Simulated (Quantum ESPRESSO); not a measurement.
# InP (F-43m): pressure coefficients of the zone-centre modes

Aim: pressure coefficients and Grüneisen parameters of the optical modes of InP (F-43m).

Method: DFT LDA, scalar-relativistic, plane waves, PseudoDojo norm-conserving pseudopotentials, in Quantum ESPRESSO 7.5.

The database entry behind the starting cell differs from later determinations by our own check (0.1 to 0.3 % short, probably kX units), so it need not match the best structure at ambient conditions.

## (1) Set-up

The structure is cubic, space group F-43m (No. 216). The conventional cell has a = 5.823 Å, b = 5.823 Å, c = 5.823 Å, α = 90.00°, β = 90.00°, γ = 90.00°. In has 4 P at 2.52 Å nearest. P has 4 In at 2.52 Å nearest. Farther neighbours are not listed.

Structure file:

```cif
data_structure
_symmetry_space_group_name_H-M 'P 1'
_symmetry_Int_Tables_number 1
_cell_length_a 4.1173
_cell_length_b 4.1173
_cell_length_c 4.1173
_cell_angle_alpha 60.000
_cell_angle_beta 60.000
_cell_angle_gamma 60.000
_cell_volume 49.35
loop_
_atom_site_label
_atom_site_type_symbol
_atom_site_fract_x
_atom_site_fract_y
_atom_site_fract_z
_atom_site_occupancy
In1 In 0.00000 0.00000 0.00000 1
P2 P 0.25000 0.25000 0.25000 1
```

This is the cell after its relaxation at this level of theory, not the database cell from which that began.

## (2) Runs at several pressures

At each target pressure cell and atoms are relaxed, then the response at Γ is solved (no LO-TO term, no sum rule). Modes are followed by their symmetry labels, the optical ones numbered from below. Cutoff 77 Ry, k mesh 8×8×8 with shifts. The relaxations use a cutoff a fifth higher.

From the response at 20 GPa:

Log:

```text
[banners, grids, parts of the stress and lines that vanish by symmetry left out]
Program PHONON v.7.5
     Reading xml data from directory:

[...]
Exchange-correlation= PW
                           (   1   4   0   0   0   0   0)
[...]
kinetic-energy cut-off    =      77.0000  Ry
     charge density cut-off    =     308.0000  Ry
     convergence threshold     =      1.0E-18
[...]
Exchange-correlation= PW
                           (   1   4   0   0   0   0   0)
[...]
q = (   0.0000000   0.0000000   0.0000000 )
     25 Sym.Ops. (with q -> -q+G )
     G cutoff =  835.1806  (  25269 G-vectors)     FFT grid: ( 45, 45, 45)
     number of k points=    60
[...]
Mode symmetry, T_d (-43m)  point group:
[...]
Dielectric constant
[...]
End of electric fields calculation
          Dielectric constant in cartesian axis
          (       9.895731268       0.000000000       0.000000000 )
          (       0.000000000       9.895731268      -0.000000000 )
          (       0.000000000      -0.000000000       9.895731268 )
          Effective charges (d Force / dE) in cartesian axis without acoustic sum rule applied (asr)
           atom    1  In    Mean Z*:        2.18701
      Ex  (        2.18701       -0.00000        0.00000 )
      Ey  (       -0.00000        2.18701        0.00000 )
      Ez  (        0.00000        0.00000        2.18701 )
           atom    2  P     Mean Z*:       -2.18750
      Ex  (       -2.18750        0.00000       -0.00000 )
      Ey  (       -0.00000       -2.18750       -0.00000 )
      Ez  (        0.00000       -0.00000       -2.18750 )
          Effective charges Sum: Mean:       -0.00049
[...]
Effective charges (d Force / dE) in cartesian axis with asr applied:
           atom    1  In    Mean Z*:        2.18726
[...]
atom    2  P     Mean Z*:       -2.18726
[...]
Representation #   1 modes #   1   2   3
[...]
End of self-consistent calculation
     Convergence has been achieved
     Representation #   2 modes #   4   5   6
[...]
End of self-consistent calculation
     Convergence has been achieved
[...]
Dielectric constant in cartesian axis
          (       9.895731268       0.000000000       0.000000000 )
          (       0.000000000       9.895731268      -0.000000000 )
          (       0.000000000      -0.000000000       9.895731268 )
          Effective charges (d Force / dE) in cartesian axis without acoustic sum rule applied (asr)
           atom    1  In    Mean Z*:        2.18701
      Ex  (        2.18701       -0.00000        0.00000 )
      Ey  (       -0.00000        2.18701        0.00000 )
      Ez  (        0.00000        0.00000        2.18701 )
           atom    2  P     Mean Z*:       -2.18750
      Ex  (       -2.18750        0.00000       -0.00000 )
      Ey  (       -0.00000       -2.18750       -0.00000 )
      Ez  (        0.00000       -0.00000       -2.18750 )
          Effective charges Sum: Mean:       -0.00049
[...]
Effective charges (d Force / dE) in cartesian axis with asr applied:
           atom    1  In    Mean Z*:        2.18726
[...]
atom    2  P     Mean Z*:       -2.18726
[...]
q = (    0.000000000   0.000000000   0.000000000 )
[...]
freq (    1) =      -0.049221 [THz] =      -1.641821 [cm-1]
     freq (    2) =      -0.049221 [THz] =      -1.641821 [cm-1]
     freq (    3) =      -0.049221 [THz] =      -1.641821 [cm-1]
     freq (    4) =      11.534286 [THz] =     384.742357 [cm-1]
     freq (    5) =      11.534286 [THz] =     384.742357 [cm-1]
     freq (    6) =      11.534286 [THz] =     384.742357 [cm-1]
[...]
Mode symmetry, T_d (-43m)  point group:
     freq (   1-   3) =         -1.6  [cm-1]   --> T_2  G_15 P_4   I+R
     freq (   4-   6) =        384.7  [cm-1]   --> T_2  G_15 P_4   I+R

   JOB DONE.
```

The run near 8.0 GPa is held back.

```csv
pressure (GPa),volume (Å³/atom),T2 (cm⁻¹)
-4.00,26.349,278.74
0.00,24.677,304.15
3.99,23.473,324.60
8.00,22.528,?
12.00,21.750,357.71
16.00,21.089,371.80
20.00,20.516,384.74
```

## (3) The fit

With u = ln(V/V₀), counted from the first relaxed cell, a cubic through P(u) has the slope −B at u = 0, which gives B = 71 GPa. Polynomials ln ω = ln ω₀ − γ u + c u² + d u³ through the other rows give γ, and the pressure coefficient is dω/dP = γ ω₀ / B. The held-back run has u = -0.0911.

```csv
mode,ω₀ (cm⁻¹),γ,c,d,dω/dP (cm⁻¹/GPa),secant from -4 to 4 GPa,predicted at 8.0 GPa
T2,304.1,1.314,-0.25,-0.2,5.62,5.73,342.2
```

## (4) The run that was held back

Log:

```text
[banners, grids, parts of the stress and lines that vanish by symmetry left out]
[banner, memory and clock lines left out]
Program PHONON v.7.5

[...]
Exchange-correlation= PW
                           (   1   4   0   0   0   0   0)
[...]
kinetic-energy cut-off    =      77.0000  Ry
     charge density cut-off    =     308.0000  Ry
     convergence threshold     =      1.0E-18
[...]
Exchange-correlation= PW
                           (   1   4   0   0   0   0   0)
[...]
q = (   0.0000000   0.0000000   0.0000000 )
     25 Sym.Ops. (with q -> -q+G )
     G cutoff =  888.9170  (  27725 G-vectors)     FFT grid: ( 45, 45, 45)
     number of k points=    60
[...]
Mode symmetry, T_d (-43m)  point group:
[...]
Dielectric constant
[...]
End of electric fields calculation
          Dielectric constant in cartesian axis
          (      10.448908153       0.000000000       0.000000000 )
          (       0.000000000      10.448908153      -0.000000000 )
          (       0.000000000      -0.000000000      10.448908153 )
          Effective charges (d Force / dE) in cartesian axis without acoustic sum rule applied (asr)
           atom    1  In    Mean Z*:        2.32394
      Ex  (        2.32394        0.00000        0.00000 )
      Ey  (        0.00000        2.32394       -0.00000 )
      Ez  (        0.00000       -0.00000        2.32394 )
           atom    2  P     Mean Z*:       -2.32458
      Ex  (       -2.32458        0.00000        0.00000 )
      Ey  (        0.00000       -2.32458       -0.00000 )
      Ez  (        0.00000       -0.00000       -2.32458 )
[...]
Representation #   1 modes #   1   2   3
[...]
End of self-consistent calculation
     Convergence has been achieved
     Representation #   2 modes #   4   5   6
[...]
End of self-consistent calculation
     Convergence has been achieved
[...]
Dielectric constant in cartesian axis
          (      10.448908153       0.000000000       0.000000000 )
          (       0.000000000      10.448908153      -0.000000000 )
          (       0.000000000      -0.000000000      10.448908153 )
          Effective charges (d Force / dE) in cartesian axis without acoustic sum rule applied (asr)
           atom    1  In    Mean Z*:        2.32394
      Ex  (        2.32394        0.00000        0.00000 )
      Ey  (        0.00000        2.32394       -0.00000 )
      Ez  (        0.00000       -0.00000        2.32394 )
           atom    2  P     Mean Z*:       -2.32458
      Ex  (       -2.32458        0.00000        0.00000 )
      Ey  (        0.00000       -2.32458       -0.00000 )
      Ez  (        0.00000       -0.00000       -2.32458 )
          Effective charges Sum: Mean:       -0.00065
[...]
Effective charges (d Force / dE) in cartesian axis with asr applied:
           atom    1  In    Mean Z*:        2.32426
[...]
atom    2  P     Mean Z*:       -2.32426
[...]
q = (    0.000000000   0.000000000   0.000000000 )
[...]
freq (    1) =       0.010918 [THz] =       0.364192 [cm-1]
     freq (    2) =       0.010918 [THz] =       0.364192 [cm-1]
     freq (    3) =       0.010918 [THz] =       0.364192 [cm-1]
     freq (    4) =      10.257387 [THz] =     342.149596 [cm-1]
     freq (    5) =      10.257387 [THz] =     342.149596 [cm-1]
     freq (    6) =      10.257387 [THz] =     342.149596 [cm-1]
[...]
Mode symmetry, T_d (-43m)  point group:
     freq (   1-   3) =          0.4  [cm-1]   --> T_2  G_15 P_4   I+R
     freq (   4-   6) =        342.1  [cm-1]   --> T_2  G_15 P_4   I+R
```

It gives 342.15 (T2) cm⁻¹; the miss is 0.01 cm⁻¹.

## (5) Outcome

```yaml
pressure_coefficient_of_t2: 5.62 cm⁻¹/GPa
bulk_modulus: 71.0 GPa
```

In words: The T2 mode of InP (F-43m) shifts by 5.6 cm⁻¹ a GPa at zero pressure. These are harmonic values at zero temperature for the structure held in this symmetry; a run at Γ can't show instabilities elsewhere in the zone, and a change of phase was not looked for.

Wall times in the study that this comes from, which may hold more runs than are used here (LDA, InP, 2 atoms, k-mesh 8×8×8, cutoff 77 Ry), all on 4 MPI ranks of Arm Neoverse V1, shared host:

| program | run | runs | wall time |
| --- | --- | --- | --- |
| Quantum ESPRESSO's pw.x | SCF | 7 | 15 to 17 s each |
| Quantum ESPRESSO's ph.x | phonons by linear response | 7 | 6 to 6.6 min each |

Each time is that of one step. Some steps read the files of earlier runs, which need not all be listed here.

[Host names and launcher messages were left out of these logs when they were recorded.]

[Logs are printed without paths, hosts, clocks, repeated set-up lines and the standing remarks that a program may print on its own settings, such as how far it seeks lower states.]

[Hosts, paths, dates, database ids (printed as entryN), source tags and the programs' standing remarks are cut or masked in the printed files.]
